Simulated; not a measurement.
## Screening in In2O3 (R-3c)

Wanted: ε∞ of In2O3 (R-3c) from perturbation theory, a sum over states and the RPA step of G0W0, with cost.

Method: linear response on LDA, plane waves, PAW.

Report form: the programs' logs are mostly left out.

## 1. Starting point

It takes space group R-3c (No. 167, trigonal). The conventional cell has a = 5.487 Å, b = 5.487 Å, c = 14.510 Å, α = 90.00°, β = 90.00°, γ = 120.00°. Nearest to In lie 6 O at 2.12 to 2.26 Å. O has 4 In at 2.12 to 2.26 Å nearest. Farther neighbours and most contacts between anions are not listed.

The cell and positions come from the Crystallography Open Database and are kept as given unless a step says otherwise. This is not the form that In2O3 usually takes at ambient conditions. The default PAW set here is soft_2. Its files were made with PBE.

## 2. Response to a homogeneous field

ε∞ sets how strongly the crystal screens. Perturbation theory gives it with local fields and without a sum over empty bands.

This step: dielectric response by perturbation theory, LDA, plane waves, PAW.

input.yaml

```yaml
crystal:
  lattice:
    - [2.7435, 1.5839604635, 4.8366666667]
    - [-2.7435, 1.5839604635, 4.8366666667]
    - [0.0, -3.167920927, 4.8366666667]
  atoms:
    - { symbol: In, position: [0.35731, 0.35731, 0.35731] }
    - { symbol: In, position: [0.14269, 0.14269, 0.14269] }
    - { symbol: In, position: [0.64269, 0.64269, 0.64269] }
    - { symbol: In, position: [0.85731, 0.85731, 0.85731] }
    - { symbol: O, position: [0.548, 0.952, 0.25] }
    - { symbol: O, position: [0.25, 0.548, 0.952] }
    - { symbol: O, position: [0.952, 0.25, 0.548] }
    - { symbol: O, position: [0.452, 0.048, 0.75] }
    - { symbol: O, position: [0.75, 0.452, 0.048] }
    - { symbol: O, position: [0.048, 0.75, 0.452] }
kpoints:
  mp_grid: { grid: [6, 6, 6] }
hamiltonian:
  xc: lda
scf:
  occupations: { method: fixed }
dielectric: {}
```

The run is started by

```console
$ dft run input.yaml --threads 3 --pin off --max-ram 64512MiB --backend cuda --events-out ev --progress --plain --runs-dir out --devices 1 --max-vram 24GiB  # rebuilt from the run's record
```

It took 61 s on 1 × NVIDIA H100 80GB HBM3 (shared by 3 runs) with 3 threads of AMD EPYC 7R13 (Zen 3), shared host; peak memory 2.8 GiB; 2 min of CPU time.

This step gave:

```
stated error of ε∞ : 0.034
```

One over ε∞ averages 0.20, somewhat under the quarter of exact exchange in PBE0.

High-frequency dielectric tensor:

```
5.17 0.00 0.00
0.00 5.17 0.00
0.00 0.00 4.94
```

Born effective charge (e), principal values of the symmetric part by kind of site:

```csv
atom,atoms with these values,low,middle,high,mean
In1,4,3.27,3.39,3.39,3.35
O5,6,-2.65,-2.38,-1.67,-2.23
```

In full for In1:

```
 3.39 -0.03  0.00
 0.03  3.39  0.00
 0.00  0.00  3.27
```

## 3. Independent-particle spectrum

The independent-particle spectrum shows where the oscillator strength lies, before excitons and local fields.

This step: independent-particle optics on LDA, plane waves, PAW.

Edit input.yaml of step 2 so:

```diff
@@ -22,2 +22,4 @@
   occupations: { method: fixed }
-dielectric: {}
+  n_extra_bands: 86
+output:
+  optics: { e_range: [0, 25], de: 0.1, sigma: 0.2 }
```

Run time: 46 s. Hardware: 1 × NVIDIA H100 80GB HBM3 (shared by 3 runs) with 3 threads; peak memory 2.4 GiB.

This step gave:

```yaml
eps_infinity_without_local_fields_xx_yy_zz: 5.307, 5.307, 5.095
electrons_in_the_f_sum_xx_yy_zz: 64.59, 64.59, 64.80
bands_in_the_explicit_sum_the_static_value_is_completed_to_all_bands: 130
```

The sum gives ε∞ = 5.31 and 5.10 without local fields.

The ε₂ has structure finer than the step of the table below, so its rows give means over 1 eV, whole bins alone (the curve runs from 0 to 25 eV). Peaks (eV: height): xx=yy 7.5: 5.91, 10.9: 3.46; zz 5.8: 4.59, 9.3: 4.32, 11.8: 3.98, 15.2: 2.57.

Independent particles, no local fields, Gaussian width 0.2 eV. The ε₂ by photon energy; means over each step:

```csv
photon energy (eV),xx=yy,zz
1,0.0239,0.0137
2,0.810,1.07
3,1.76,1.71
4,2.10,1.88
5,2.81,2.36
6,4.35,3.98
7,4.37,2.56
8,4.77,3.30
9,3.22,3.80
10,2.80,3.24
11,3.22,3.39
12,3.19,3.65
13,2.56,2.79
14,2.09,2.07
15,2.41,2.49
16,1.86,1.86
17,1.30,1.41
18,0.956,0.996
19,0.697,0.902
20,0.696,0.748
21,0.745,0.636
22,0.907,0.868
23,0.772,0.790
24,0.739,0.666
```

The loss function has structure finer than the step of the table below, so its rows give means over 1 eV, whole bins alone (the curve runs from 0 to 25 eV). Peaks (eV: height): xx=yy 18.6: 1.45, 24.5: 0.935; zz 18.4: 1.14, 19.8: 1.11, 23.4: 0.919.

Independent particles, no local fields, Gaussian width 0.2 eV. Table of loss function by photon energy; means over each step:

```csv
photon energy (eV),xx=yy,zz
1,7.3e-4,4.3e-4
2,0.0210,0.0313
3,0.0505,0.0597
4,0.0627,0.0697
5,0.0700,0.0740
6,0.111,0.136
7,0.130,0.161
8,0.191,0.144
9,0.269,0.173
10,0.276,0.242
11,0.258,0.220
12,0.287,0.262
13,0.391,0.365
14,0.442,0.449
15,0.409,0.388
16,0.537,0.542
17,0.764,0.715
18,1.07,1.00
19,1.13,0.974
20,0.897,1.07
21,0.733,0.815
22,0.667,0.684
23,0.840,0.835
24,0.842,0.832
```

Independent particles, no local fields, Gaussian width 0.2 eV. ε₁ against photon energy:

```csv
photon energy (eV),xx=yy,zz
0.0,5.21,5.00
0.5,5.26,5.05
1.0,5.42,5.23
1.5,5.83,5.79
2.0,6.25,5.86
2.5,5.93,5.36
3.0,5.62,5.06
3.5,5.44,4.89
4.0,5.38,4.82
4.5,5.41,4.88
5.0,5.62,5.08
5.5,5.74,5.57
6.0,4.48,3.42
6.5,3.67,2.57
7.0,3.79,3.07
7.5,3.23,3.69
8.0,1.68,3.48
8.5,0.914,3.04
9.0,1.36,2.89
9.5,1.39,1.67
10.0,1.30,1.62
10.5,1.95,1.88
11.0,1.30,2.19
11.5,1.12,1.55
12.0,1.13,0.612
12.5,0.249,0.469
13.0,0.237,-0.0431
13.5,0.336,0.144
14.0,0.563,0.640
14.5,0.848,0.743
15.0,0.111,0.489
15.5,-0.0760,-0.117
16.0,-0.0568,-0.365
16.5,-0.246,0.00411
17.0,-0.198,-0.0974
17.5,-0.0221,-0.0557
18.0,-0.0130,0.0497
18.5,0.0974,0.224
19.0,0.435,0.403
19.5,0.446,0.269
20.0,0.534,0.374
20.5,0.670,0.468
21.0,0.641,0.617
21.5,0.777,0.802
22.0,0.752,0.715
22.5,0.546,0.583
23.0,0.539,0.610
23.5,0.656,0.529
24.0,0.566,0.630
24.5,0.526,0.581
25.0,0.662,0.710
```

## 4. RPA screening from the G0W0 run

G0W0 replaces the xc potential by the self-energy, built once from these orbitals. Only a window of levels is corrected, while the sums run over the empty bands that the input names.

This step: G0W0 on LDA, plane waves, PAW.

Edit input.yaml of step 3 so:

```diff
@@ -17,3 +17,3 @@
 kpoints:
-  mp_grid: { grid: [6, 6, 6] }
+  mp_grid: { grid: [4, 4, 4] }
 hamiltonian:
@@ -22,4 +22,7 @@
   occupations: { method: fixed }
-  n_extra_bands: 86
-output:
-  optics: { e_range: [0, 25], de: 0.1, sigma: 0.2 }
+gw:
+  n_empty_bands: 691
+  ecut_chi: 180.0
+  qp_bands: [v3, c3]
+  qp_kpoints: band_edges
+  screening: { model: contour_deformation }
```

The job ended after 37 s (1 × NVIDIA H100 80GB HBM3 (shared by 3 runs) with 3 threads; peak memory 2.9 GiB; 64 s of CPU time).

Numbers from this step:

```
bands summed                                 : 735
RPA ε∞ on this mesh (eigenvalues)            : 5.183, 5.319, 5.319
plane waves in the screening matrix          : 683
G0W0 gap on the mesh                         : 2.456 eV
k of the valence top                         : 0, 0, 0.25
k of the conduction bottom                   : 0, 0, 0
starting gap on the mesh                     : 1.184 eV
least direct G0W0 gap on the computed points : 2.498 eV
```

The gap on the mesh goes from 1.18 eV to 2.46 eV, a correction of +1.27 eV. Between the two edge states, bare exchange in place of the xc potential would open the gap by 9.18 eV, and correlation takes back 7.91 eV.

Mean over the mesh in bins of 0.25 1/Å. Static inverse dielectric function, diagonal against length of q+G:

```csv
length of q+G (Å⁻¹),"static inverse dielectric function, diagonal"
0.34,0.233
0.50,0.260
0.75,0.312
1.23,0.426
1.49,0.487
1.75,0.549
2.01,0.605
2.50,0.699
2.75,0.739
3.00,0.774
3.26,0.805
3.76,0.852
4.01,0.871
4.26,0.888
4.50,0.902
5.00,0.927
5.25,0.938
5.51,0.947
5.76,0.955
6.25,0.968
6.50,0.973
6.75,0.977
```

## 5. The values together

Times are wall times on 1 × NVIDIA H100 80GB HBM3 (shared by 3 runs) with 3 threads of AMD EPYC 7R13 (Zen 3), shared host, good to a factor of about two.

```csv
method,mesh,"ε∞, low",middle,high,mean,time
perturbation theory (local fields and xc kernel),6×6×6 (response on 512 points),4.94,5.17,5.17,5.09,61 s
sum over states (no local fields),6×6×6,5.10,5.31,5.31,5.24,46 s
"RPA with local fields, on the GW mesh",4×4×4,5.18,5.32,5.32,5.27,37 s
```

## 6. Outcome

| Item | Value |
| --- | --- |
| perturbation theory (local fields and xc kernel) | 4.94, 5.17, 5.17 |
| sum over states (no local fields) | 5.10, 5.31, 5.31 |
| RPA with local fields, on the GW mesh | 5.18, 5.32, 5.32 |

In words: Mean Born effective charge: In1 3.35, O5 -2.23 e. The most distinct maxima of the ε₂ (xx=yy) lie at 7.5 and 10.9 eV, the highest at 7.5 eV. Distinct peaks of the loss function (xx=yy) stand at 18.6 and 24.5 eV; the one at 18.6 eV is strongest. The sum without local fields gives 5.24 in the mean against 5.09 by perturbation theory; local fields lower ε∞ and the xc kernel gives part of it back, though the sum also carries the error of its own mesh. The RPA values on the 4×4×4 mesh average 1.04 times those of perturbation theory (means 5.27 and 5.09). Without the xc kernel RPA should lie a little lower; it lies higher here. Perturbation theory sums its response on a denser mesh of its own, so the coarser sum of the GW run is the likely cause. LDA usually puts the gap too low, which tends to raise ε∞. Ions are clamped, so the lattice part of the static constant is not in these numbers.

[Paths, hosts, dates, memory and timing lines, banners, echoed tables and standing remarks are left out of the program output.]

[Logs are printed without paths, hosts, clocks, repeated set-up lines and the standing remarks that a program may print on its own settings, such as how far it seeks lower states.]

[Runs of the session that timed out or met a known fault of the program may be left out.]

[Cells called generated may have been cut or substituted from an entry of the Crystallography Open Database or the Materials Project.]

[Hosts, paths, dates, database ids (printed as entryN), source tags and the programs' standing remarks are cut or masked in the printed files.]
